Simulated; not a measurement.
**Bilayer GaSe: surface electronic structure**

Aim: the bands that angle-resolved photoemission would see on bilayer GaSe, and the vacuum level.

From the literature, measured:
- Band energy, valence band maximum against Fermi level, 3 tetralayers: -1.3 eV (ARPES, 60 eV photons; MBE grown on bilayer graphene; 300 K; relative to Fermi level, so depends on doping and band alignment with the graphene substrate). “Tunable Quasiparticle Band Gap in Few Layer GaSe/graphene Van der Waals Heterostructures”, 2017, arxiv:1707.01288.

Main program and level: unnamed code; DFT, PBEsol, plane-wave PAW, default files, scalar-relativistic.

## (1) The starting structure

The cell holds 8 atoms: 4 Se and 4 Ga. Cell: a = 3.742 Å, b = 3.742 Å, c = 27.735 Å, α = 90.0°, β = 90.0°, γ = 120.0°. It derives from GaSe. How the cell was made: sheets cut from a layered crystal; 2 sheets; fields of 0 to 0.4 V/Å follow. Regions: L1, 1 atom (1 Se); L2, 1 atom (1 Ga); L3, 1 atom (1 Ga); rest, 5 atoms (3 Se and 2 Ga). Vacuum lies along c.

## (2) Relaxation

Levels and vacuum steps follow bond lengths, so the atoms are relaxed first. A dispersion term is on, which sets the spacing of the sheets.

input.yaml reads:

```yaml
crystal:
  lattice:
    - [3.742, 0.0, 0.0]
    - [-1.871, 3.240667061, 0.0]
    - [0.0, 0.0, 27.7352]
  atoms:
    - { symbol: Se, position: [0.333333333, 0.666666667, 0.729585509] }
    - { symbol: Ga, position: [0.666666667, 0.333333333, 0.685390298] }
    - { symbol: Ga, position: [0.666666667, 0.333333333, 0.601591588] }
    - { symbol: Se, position: [0.333333333, 0.666666667, 0.557396377] }
    - { symbol: Se, position: [0.666666667, 0.333333333, 0.442603623] }
    - { symbol: Ga, position: [0.333333333, 0.666666667, 0.398408412] }
    - { symbol: Ga, position: [0.333333333, 0.666666667, 0.314609702] }
    - { symbol: Se, position: [0.666666667, 0.333333333, 0.270414491] }
kpoints:
  mp_grid: { grid: [6, 6, 1] }
scf:
  occupations: { method: fermi_dirac, width: 0.02 }
  n_extra_bands: 8
hamiltonian:
  xc: pbesol
  pseudopotentials: { kind: paw }
  dispersion: d3bj
output:
  forces: true
  write_potential: true
  volumetric_format: []
relax:
  f_tol: 0.03
  max_steps: 45
```

On the command line:

```
$ dft run input.yaml --threads 4 --pin off --max-ram 11264MiB --backend cpu --events-out ev --progress --plain --runs-dir out
```

Numbers of over 12 decimals in the logs are rounded to 6 here.

The log of the run:

```text
scf.n_extra_bands = 8 over 58 filled bands (N_el = 116.0): the run solves 66 bands
Engine: dft, x86_64-unknown-linux-gnu
Pseudopotentials: kind: paw
Pseudopotential: Se, paw, valence charge 16, recommended cutoff 420 eV (normal), Se.paw
Pseudopotential: Ga, paw, valence charge 13, recommended cutoff 420 eV (normal), Ga.paw
Functional definition: PBEsol
  exchange = pbesol_x
  correlation = pbesol_c
Crystal: 8 atoms, lattice volume = 336.333 Å³
Basis set: ecut = 420 eV, 6597 PW (Γ), exchange–correlation on 54×54×384 points (8 copies of the dense FFT grid, shifted against one another)
Bands: 66, of which v1, the nominal top of the filled ones, is band 58 counted from 1 (57 counted from 0)
Symmetry: 12 space group operations
Space group: P-3m1 (ITA 164), of the structure as read, at distance tolerance 7.0e-5 Å
k-points: 7 of 36
Non-local potential: Se, projectors of the file, l = 0: 2, l = 1: 2, l = 2: 3, l = 3: 1
Non-local potential: Ga, projectors of the file, l = 0: 2, l = 1: 2, l = 2: 3, l = 3: 1
PAW form: soft (Blöchl's): semilocal exchange-correlation on the pseudo side does not see the compensation charge
PAW frozen core: Se, regenerated for the run's functional, and the local potential with it (the file was generated under x = pbe(κ = 0.804, μ = 0.219515), c = pbe(β = 0.066725))
PAW frozen core: Ga, regenerated for the run's functional, and the local potential with it (the file was generated under x = pbe(κ = 0.804, μ = 0.219515), c = pbe(β = 0.066725))
PAW one-centre angular grid: Se, 590 points (default); XC on 64 Gauss nodes
PAW one-centre angular grid: Ga, 590 points (default); XC on 64 Gauss nodes
Initial density: superposition of atomic densities (neutral atoms: chi_scale 0, normalization atom), corrected by the library's trained network
Initial wavefunctions: pseudopotential atomic-orbital guess
Functional: x = pbesol(κ = 0.804, μ = 0.123457), c = pbesol(β = 0.046)
SCF iter   1: F=—  HF=-36675.754839 eV  |F-HF|=—  |Δ(HF+E_count)|=         —  Δρ=2.31e-3  dr2=3.75e-2  ethr=1.77e-3  ⟨swp⟩=7.4  Hψ=1956  notcnv=0
preconditioner: auto → Resta (q_TF=auto, 2.285 Å⁻¹)  ε∞=2.7  [insulator: Δε(μ)=1.820 eV  Ē_g=13.723 eV  σ=0.020 eV  W_gap=1.00  n_scr=86 (ndim 8)  ℏωp=17.7 eV  f_vac=0.443  D(μ)=0.00/eV (n_scr^D=0)  ε∞_Penn≈2.7  vacuum switching on, ρ_ref=1.4e-2 e/Å³]
SCF iter   2: F=—  HF=-36675.749750 eV  |F-HF|=—  |Δ(HF+E_count)|=   5.09e-3  Δρ=1.09e-3  dr2=1.34e-2  ethr=3.24e-5  ⟨swp⟩=3.1  Hψ=893  notcnv=0  defer=24
SCF iter   3: F=—  HF=-36675.748946 eV  |F-HF|=—  |Δ(HF+E_count)|=   8.05e-4  Δρ=6.23e-4  dr2=3.50e-3  ethr=1.15e-5  ⟨swp⟩=2.0  Hψ=538  notcnv=0  defer=24
SCF iter   4: F=—  HF=-36675.748881 eV  |F-HF|=—  |Δ(HF+E_count)|=   6.45e-5  Δρ=3.68e-4  dr2=6.18e-4  ethr=3.01e-6  ⟨swp⟩=2.0  Hψ=495  notcnv=0  defer=24
SCF iter   5: F=—  HF=-36675.748868 eV  |F-HF|=—  |Δ(HF+E_count)|=   1.28e-5  Δρ=1.02e-4  dr2=5.00e-5  ethr=5.33e-7  ⟨swp⟩=2.9  Hψ=682  notcnv=0  defer=24
SCF iter   6: F=-36675.748885 eV  HF=-36675.748885 eV  |F-HF|=4.31e-7  |Δ(HF+E_count)|=   1.64e-5  Δρ=2.03e-5  dr2=2.62e-6  ethr=1.94e-8  ⟨swp⟩=11.0  Hψ=4442  notcnv=0
SCF 1 converged in 6 iterations: F = -36675.748885 eV  dr2 = 2.62e-6
  greatest PAW one-centre occupation: 1.000 electrons in one spin orbital (limit 2), on the Se atom at site 4 (counted from 0), in its partial waves of l = 2
relax step   1: F+E_penalty+E_count = -36675.74888535 eV  Δ(F+E_penalty+E_count) = +0.000e0 eV  max|allowed force component| = 1.258e0 eV/Å  Δτ_max = 0.0000 Å  (6 SCF iters, dr2 threshold 2.25e-5 eV, accepted)
Initial density: handed on by an earlier stage of this run
Initial wavefunctions: those handed on with the density
iter 1 solved again at ethr=1.66e-4 eV; its pass at ethr=3.10e-3 eV (dr2=1.93e-1 eV) is discarded
SCF iter   1: F=—  HF=-36675.910203 eV  |F-HF|=—  |Δ(HF+E_count)|=         —  Δρ=1.08e-2  dr2=1.94e-1  ethr=1.66e-4  ⟨swp⟩=1.3  Hψ=1629  notcnv=0  defer=26
preconditioner: auto → Resta (q_TF=auto, 2.285 Å⁻¹)  ε∞=2.6  [insulator: Δε(μ)=1.532 eV  Ē_g=13.895 eV  σ=0.020 eV  W_gap=1.00  n_scr=86 (ndim 8)  ℏωp=17.7 eV  f_vac=0.453  D(μ)=0.00/eV (n_scr^D=0)  ε∞_Penn≈2.6  vacuum switching on, ρ_ref=1.4e-2 e/Å³]
SCF iter   2: F=—  HF=-36675.888261 eV  |F-HF|=—  |Δ(HF+E_count)|=   2.19e-2  Δρ=5.32e-3  dr2=6.43e-2  ethr=1.66e-4  ⟨swp⟩=2.0  Hψ=527  notcnv=0  defer=26
SCF iter   3: F=—  HF=-36675.884190 eV  |F-HF|=—  |Δ(HF+E_count)|=   4.07e-3  Δρ=2.76e-3  dr2=4.37e-2  ethr=5.54e-5  ⟨swp⟩=2.6  Hψ=544  notcnv=0  defer=26
SCF iter   4: F=—  HF=-36675.879754 eV  |F-HF|=—  |Δ(HF+E_count)|=   4.44e-3  Δρ=2.76e-4  dr2=4.22e-4  ethr=3.77e-5  ⟨swp⟩=2.1  Hψ=576  notcnv=0  defer=26
SCF iter   5: F=—  HF=-36675.879643 eV  |F-HF|=—  |Δ(HF+E_count)|=   1.10e-4  Δρ=1.87e-4  dr2=8.14e-5  ethr=3.63e-7  ⟨swp⟩=2.1  Hψ=826  notcnv=0  defer=26
SCF iter   6: F=-36675.879664 eV  HF=-36675.879665 eV  |F-HF|=6.97e-7  |Δ(HF+E_count)|=   2.11e-5  Δρ=3.96e-5  dr2=5.72e-6  ethr=7.01e-8  ⟨swp⟩=11.0  Hψ=4789  notcnv=0
SCF 2 converged in 6 iterations: F = -36675.879664 eV  dr2 = 5.72e-6
relax step   2: F+E_penalty+E_count = -36675.87966383 eV  Δ(F+E_penalty+E_count) = -1.308e-1 eV  max|allowed force component| = 1.335e-1 eV/Å  Δτ_max = 0.1930 Å  (6 SCF iters, dr2 threshold 9.89e-5 eV, accepted)
SCF iter   1: F=—  HF=-36675.888697 eV  |F-HF|=—  |Δ(HF+E_count)|=         —  Δρ=2.75e-3  dr2=1.33e-2  ethr=1.09e-4  ⟨swp⟩=4.7  Hψ=1019  notcnv=0  defer=26
preconditioner: auto → Resta (q_TF=auto, 2.285 Å⁻¹)  ε∞=2.6  [insulator: Δε(μ)=1.526 eV  Ē_g=13.842 eV  σ=0.020 eV  W_gap=1.00  n_scr=86 (ndim 8)  ℏωp=17.7 eV  f_vac=0.449  D(μ)=0.00/eV (n_scr^D=0)  ε∞_Penn≈2.6  vacuum switching on, ρ_ref=1.4e-2 e/Å³]
SCF iter   2: F=—  HF=-36675.887259 eV  |F-HF|=—  |Δ(HF+E_count)|=   1.44e-3  Δρ=1.32e-3  dr2=4.38e-3  ethr=1.15e-5  ⟨swp⟩=2.0  Hψ=597  notcnv=0  defer=26
SCF iter   3: F=—  HF=-36675.887060 eV  |F-HF|=—  |Δ(HF+E_count)|=   1.99e-4  Δρ=7.35e-4  dr2=3.43e-3  ethr=3.78e-6  ⟨swp⟩=2.1  Hψ=543  notcnv=0  defer=26
SCF iter   4: F=—  HF=-36675.886710 eV  |F-HF|=—  |Δ(HF+E_count)|=   3.50e-4  Δρ=8.92e-5  dr2=6.20e-5  ethr=2.96e-6  ⟨swp⟩=2.0  Hψ=516  notcnv=0  defer=26
SCF iter   5: F=—  HF=-36675.886776 eV  |F-HF|=—  |Δ(HF+E_count)|=   6.54e-5  Δρ=4.48e-5  dr2=4.97e-6  ethr=5.34e-8  ⟨swp⟩=2.0  Hψ=837  notcnv=0  defer=26
SCF iter   6: F=-36675.886777 eV  HF=-36675.886778 eV  |F-HF|=2.93e-7  |Δ(HF+E_count)|=   1.76e-6  Δρ=1.31e-5  dr2=5.18e-7  ethr=9.61e-10  ⟨swp⟩=10.1  Hψ=4301  notcnv=0
SCF 3 converged in 6 iterations: F = -36675.886777 eV  dr2 = 5.18e-7
relax step   3: F+E_penalty+E_count = -36675.88677726 eV  Δ(F+E_penalty+E_count) = -7.113e-3 eV  max|allowed force component| = 2.302e-2 eV/Å  Δτ_max = 0.0571 Å  (6 SCF iters, dr2 threshold 1.11e-6 eV, accepted)
iter 1 solved again at ethr=4.45e-10 eV; its pass at ethr=3.10e-3 eV (dr2=5.16e-7 eV) is discarded
SCF iter   1: F=—  HF=-36675.886781 eV  |F-HF|=—  |Δ(HF+E_count)|=         —  Δρ=1.30e-5  dr2=5.17e-7  ethr=4.45e-10  ⟨swp⟩=1.0  Hψ=1148  notcnv=0  defer=26
preconditioner: auto → Resta (q_TF=auto, 2.285 Å⁻¹)  ε∞=2.6  [insulator: Δε(μ)=1.528 eV  Ē_g=13.840 eV  σ=0.020 eV  W_gap=1.00  n_scr=86 (ndim 8)  ℏωp=17.7 eV  f_vac=0.449  D(μ)=0.00/eV (n_scr^D=0)  ε∞_Penn≈2.6  vacuum switching on, ρ_ref=1.4e-2 e/Å³]
SCF iter   2: F=—  HF=-36675.886778 eV  |F-HF|=—  |Δ(HF+E_count)|=   3.92e-6  Δρ=6.75e-6  dr2=1.71e-7  ethr=4.45e-10  ⟨swp⟩=2.0  Hψ=842  notcnv=0  defer=26
SCF iter   3: F=-36675.886778 eV  HF=-36675.886778 eV  |F-HF|=6.01e-8  |Δ(HF+E_count)|=   6.23e-8  Δρ=3.91e-6  dr2=6.04e-8  ethr=8.62e-11  ⟨swp⟩=8.3  Hψ=3051  notcnv=0
SCF 4 converged in 3 iterations: F = -36675.886778 eV  dr2 = 6.04e-8
relax step   4: F+E_penalty+E_count = -36675.88677765 eV  Δ(F+E_penalty+E_count) = -3.901e-7 eV  max|allowed force component| = 2.303e-2 eV/Å  Δτ_max = 0.0000 Å  (3 SCF iters, accepted)
NSCF: frozen V_eff on 7 k-points
the band table was solved once a step of the walk had ended and its energy, with any forces and stress, was formed, with the checks that follow a solve (2059 applications of the Hamiltonian). They found nothing against the state; the energy, forces and stress were not computed again (output.eigenvalues in the input reference)
SCF converged after 3 iterations
Free energy (F): -36675.886778 eV
Harris-Foulkes:  -36675.886778 eV  (|F-HF|=6.01e-8)
Internal energy: -36675.886778 eV  (E = F + TS)
E sigma→0 (E₀):  -36675.886778 eV
Fermi energy:    2.487205 eV
--- Per-component energies (eV) ---
  E_band       = -2475.217586
  E_kinetic    = 938.098897
  E_local      = -115741.297586  (includes V_loc(G=0)·N_el)
  E_nonlocal   = -668.048464
  E_hartree    = 57195.810731
  E_xc         = -687.695692
  E_vxc        = -624.974788  (∫ρ·V_xc dr)
  E_paw        = -15267.490468  (= ΣΔE_a)
  E_vpaw       = -770.593066  (= ΣTr[D̂ρ^β])
  E_aug_tail   = -0.002801  (compensation charges beyond the density's cutoff)
  E_ewald      = 37549.131224
  E_disp       = -1.878332  (pairwise vdW)
  E_core_change = 7.485713  (= ΣΔE_core)
  E_smearing   = -0.000000  (= −TS)
  E_closure    = 0.000000  (closes the sum)
  Σ components = -36675.886778   (vs F -36675.886778, Δ=0.00e0)
--- Forces (eV/Å), atoms counted from 1 ---
  atom   1  Se    -0.00000000    -0.00000000     0.01387770
  atom   2  Ga     0.00000000     0.00000000     0.01797068
  atom   3  Ga     0.00000000     0.00000000    -0.01617544
  atom   4  Se    -0.00000000    -0.00000000    -0.02303475
  atom   5  Se     0.00000000     0.00000000     0.02303475
  atom   6  Ga    -0.00000000    -0.00000000     0.01617544
  atom   7  Ga     0.00000000    -0.00000000    -0.01797068
  atom   8  Se    -0.00000000     0.00000000    -0.01387770
  max |Σ_I F_I| component: 4.63e-18 eV/Å
--- Band table (eV; the first three rows and the last of 7) ---
  k-point 0: bands = [... 54 lower, 0.8517, 0.9198, 0.9198, 1.7187, 3.2463, 3.8590, 4.2412, 4.3535, ... 4 higher]
  k-point 1: bands = [... 54 lower, 0.4554, 0.5529, 1.1316, 1.6749, 4.4492, 4.5373, 4.5912, 4.8227, ... 4 higher]
  k-point 2: bands = [... 54 lower, -0.1694, -0.0481, 0.6804, 0.8064, 3.5395, 3.9270, 3.9311, 4.2274, ... 4 higher]
  k-point 6: bands = [... 54 lower, -0.3973, -0.3973, 0.0355, 0.0355, 3.5734, 3.9855, 4.8021, 4.8021, ... 4 higher]
--- Relaxed structure (4 steps of the walk, 4 accepted, 0 SCFs on fresh bases) ---
  F+E_penalty+E_count = -36675.88677765 eV   max|allowed force component| = 2.303e-2 eV/Å
  atoms:
    - { symbol: Se, position: [0.333333, 0.666667, 0.724685] }
    - { symbol: Ga, position: [0.666667, 0.333333, 0.682761] }
    - { symbol: Ga, position: [0.666667, 0.333333, 0.595793] }
    - { symbol: Se, position: [0.333333, 0.666667, 0.553972] }
    - { symbol: Se, position: [0.666667, 0.333333, 0.446028] }
    - { symbol: Ga, position: [0.333333, 0.666667, 0.404207] }
    - { symbol: Ga, position: [0.333333, 0.666667, 0.317239] }
    - { symbol: Se, position: [0.666667, 0.333333, 0.275315] }
```

Run time: 19 s. Hardware: 4 threads of Intel Xeon at 2.50GHz (Skylake/Cascade Lake), shared host; peak memory 0.91 GiB.

Step by step:

```csv
step,energy less that of the first step (eV),largest force component (eV/Å)
1,0.0000,1.2579
2,-0.1308,0.1335
3,-0.1379,0.0230
4,-0.1379,0.0230
```

Forces are held to the 12 operations that the run works with; a distortion that breaks them can't arise in this run.

The atoms that moved most (Å):

| atom | dx | dy | dz | length |
| --- | --- | --- | --- | --- |
| Ga6 | 0.000 | 0.000 | 0.161 | 0.161 |
| Ga3 | 0.000 | 0.000 | -0.161 | 0.161 |
| Se8 | 0.000 | 0.000 | 0.136 | 0.136 |
| Se1 | 0.000 | 0.000 | -0.136 | 0.136 |
| Se4 | 0.000 | 0.000 | -0.095 | 0.095 |
| Se5 | 0.000 | 0.000 | 0.095 | 0.095 |
| Ga2 | 0.000 | 0.000 | -0.073 | 0.073 |
| Ga7 | 0.000 | 0.000 | 0.073 | 0.073 |

This step gave:

- free energy: -36675.8868 eV
- Fermi energy: 2.487 eV
- symmetry operations: 12
- gap on the k-mesh: 1.528 eV
- ionisation potential, upper face: 5.435 eV
- upper vacuum level less the lowest empty level (Kohn–Sham affinity): 3.907 eV
- ionisation potential, lower face: 5.435 eV

The relaxation ends 17 meV an atom lower, with a largest force component of 0.023 eV/Å.

## (3) Layer-resolved bands, DOS and potential

The main run: bands along the zone's path, each state's share in the top and middle regions, the DOS and the planar potential.

input.yaml reads:

```yaml
crystal:
  lattice:
    - [3.742, 0.0, 0.0]
    - [-1.871, 3.240667061, 0.0]
    - [0.0, 0.0, 27.7352]
  atoms:
    - { symbol: Se, position: [0.3333333333, 0.6666666667, 0.7246854666] }
    - { symbol: Ga, position: [0.6666666667, 0.3333333333, 0.6827612039] }
    - { symbol: Ga, position: [0.6666666667, 0.3333333333, 0.5957925062] }
    - { symbol: Se, position: [0.3333333333, 0.6666666667, 0.5539719069] }
    - { symbol: Se, position: [0.6666666667, 0.3333333333, 0.4460280931] }
    - { symbol: Ga, position: [0.3333333333, 0.6666666667, 0.4042074938] }
    - { symbol: Ga, position: [0.3333333333, 0.6666666667, 0.3172387961] }
    - { symbol: Se, position: [0.6666666667, 0.3333333333, 0.2753145334] }
kpoints:
  mp_grid: { grid: [12, 12, 1] }
scf:
  occupations: { method: fermi_dirac, width: 0.02 }
  n_extra_bands: 11
hamiltonian:
  xc: pbesol
  pseudopotentials: { kind: paw }
output:
  forces: true
  write_potential: true
  volumetric_format: []
  dos:
    projected: true
    de: 0.05
    e_range: [-30, 12]
    method: { smearing: { sigma: 0.12, scheme: gaussian } }
  eigenstates:
    kpoints:
      - [0.33333333, 0.33333333, 0.0]
      - [0.31666667, 0.31666667, 0.0]
      - [0.3, 0.3, 0.0]
      - [0.28333333, 0.28333333, 0.0]
      - [0.26666667, 0.26666667, 0.0]
      - [0.25, 0.25, 0.0]
      # [... 40 more points ...]
      - [0.36666667, 0.26666667, 0.0]
      - [0.35, 0.3, 0.0]
    e_range: [-8.0, 6.0]
    unfold:
      supercell_matrix: [[1, 0, 0], [0, 1, 0], [0, 0, 1]]
      layers:
        axis: 3
        edges: [0.131093, 0.360723, 0.414591, 0.585409, 0.639276, 0.868906]
```

The log of the run:

```text
[...]
Crystal: 8 atoms, lattice volume = 336.333 Å³
Basis set: ecut = 420 eV, 6597 PW (Γ), exchange–correlation on 54×54×384 points (8 copies of the dense FFT grid, shifted against one another)
Bands: 69, of which v1, the nominal top of the filled ones, is band 58 counted from 1 (57 counted from 0)
Symmetry: 12 space group operations
[...]
k-points: 19 of 144
[...]
SCF iter   1: F=—  HF=-36674.042632 eV  |F-HF|=—  |Δ(HF+E_count)|=         —  Δρ=2.54e-3  dr2=5.05e-2  ethr=1.77e-3  ⟨swp⟩=7.2  Hψ=5469  notcnv=0  defer=2
[...]
SCF iter   8: F=-36674.034033 eV  HF=-36674.034033 eV  |F-HF|=3.96e-8  |Δ(HF+E_count)|=   1.46e-7  Δρ=2.83e-6  dr2=2.35e-8  ethr=8.62e-11  ⟨swp⟩=17.1  Hψ=11184  notcnv=0
SCF 1 converged in 8 iterations: F = -36674.034033 eV  dr2 = 2.35e-8
[...]
NSCF: frozen V_eff on 48 k-points
WARN: The output density's exchange-correlation potential varies sharply where the density is thin. Do not read a vacuum level from v_tot or v_xc, or from such a field of the output density. On a cell that repeats whose density bears no net charge and no dipole along the vacuum's axis use v_es (v_loc + v_h of the components); under efield.dipole_correction with no amplitude use v_es + v_field, which holds any externa [...]
SCF converged after 8 iterations
Free energy (F): -36674.034033 eV
[...]
Internal energy: -36674.034033 eV  (E = F + TS)
E sigma→0 (E₀):  -36674.034033 eV
Fermi energy:    2.529230 eV
[...]
--- Forces (eV/Å), atoms counted from 1 ---
  atom   1  Se     0.00000000    -0.00000000     0.09017640
  atom   2  Ga    -0.00000000     0.00000000     0.05735382
  atom   3  Ga    -0.00000000     0.00000000     0.01370725
  atom   4  Se     0.00000000    -0.00000000    -0.02015202
  atom   5  Se     0.00000000     0.00000000     0.02015202
  atom   6  Ga    -0.00000000    -0.00000000    -0.01370725
  atom   7  Ga    -0.00000000    -0.00000000    -0.05735382
  atom   8  Se     0.00000000     0.00000000    -0.09017640
  max |Σ_I F_I| component: 2.78e-17 eV/Å
--- Band table (eV; the first three rows and the last of 19) ---
  k-point 0: bands = [... 54 lower, 0.8467, 0.9149, 0.9149, 1.7160, 3.2439, 3.8566, 4.2395, 4.3518, ... 7 higher]
  k-point 1: bands = [... 54 lower, 0.7326, 0.8111, 1.0588, 1.7775, 3.7896, 4.2275, 4.6833, 4.8014, ... 7 higher]
  k-point 2: bands = [... 54 lower, 0.4507, 0.5482, 1.1290, 1.6722, 4.4465, 4.5354, 4.5893, 4.8209, ... 7 higher]
  k-point 18: bands = [... 54 lower, -0.3998, -0.3998, 0.0327, 0.0327, 3.5718, 3.9839, 4.7999, 4.7999, ... 7 higher]
```

Run time: 38 s. Hardware: 4 threads; peak memory 1.2 GiB; 2.3 min of CPU time.

Numbers from this step:

| Quantity | Value |
| --- | --- |
| free energy | -36674.0340 eV |
| Fermi energy | 2.529 eV |
| gap on the k-mesh | 1.466 eV |
| zero of energy | valence-band maximum |
| share of occupied states in no projected shell | 0.003 of the occupied states in the window |
| ionisation potential, upper face | 5.377 eV |
| upper vacuum level less the lowest empty level (Kohn–Sham affinity) | 3.910 eV |
| ionisation potential, lower face | 5.377 eV |

A(k,E), total over k along the path and E. Zero: valence-band maximum.

Ten even steps from '0' (0.0 eV⁻¹) to '9' (9.8 eV⁻¹), each cell a mean:
```
122000134532222468764222334111
332111220025664320035544443333
001122213420001100000122210000
323344566320003320000000001123
012331000223332344421000033310
222000000012121001234433432222
000000000001110000001233100000
000000000000000000000000000000
000000000000000000000000000000
000000011111211111000000000000
000002321125753212320000000000
001220002579897542012200000000
333211145350004325644554434333
321112542410000321244678743333
321135323000000022111000154233
003652120011111002100111212300
334321102211111221122111113333
321000130000000002100000000023
000002200000000000220000000000
000231000000000000012000000000
233100011100000111000232223332
000233222222322222333100000000
```
Columns: k along the path (Å⁻¹) from 0 to 2.65; rows upwards: E (eV) from -6.95 to 4.98.

(Continued in part 2 of 4.)

[Logs are printed without paths, hosts, clocks, repeated set-up lines and the standing remarks that a program may print on its own settings, such as how far it seeks lower states.]

[Hosts, paths, dates, database ids (printed as entryN), source tags and the programs' standing remarks are cut or masked in the printed files.]

[Maps of the electrostatic potential energy from the program leave out the sawtooth potential of an applied field or a dipole correction, so their vacuum need not be flat; work functions include it.]
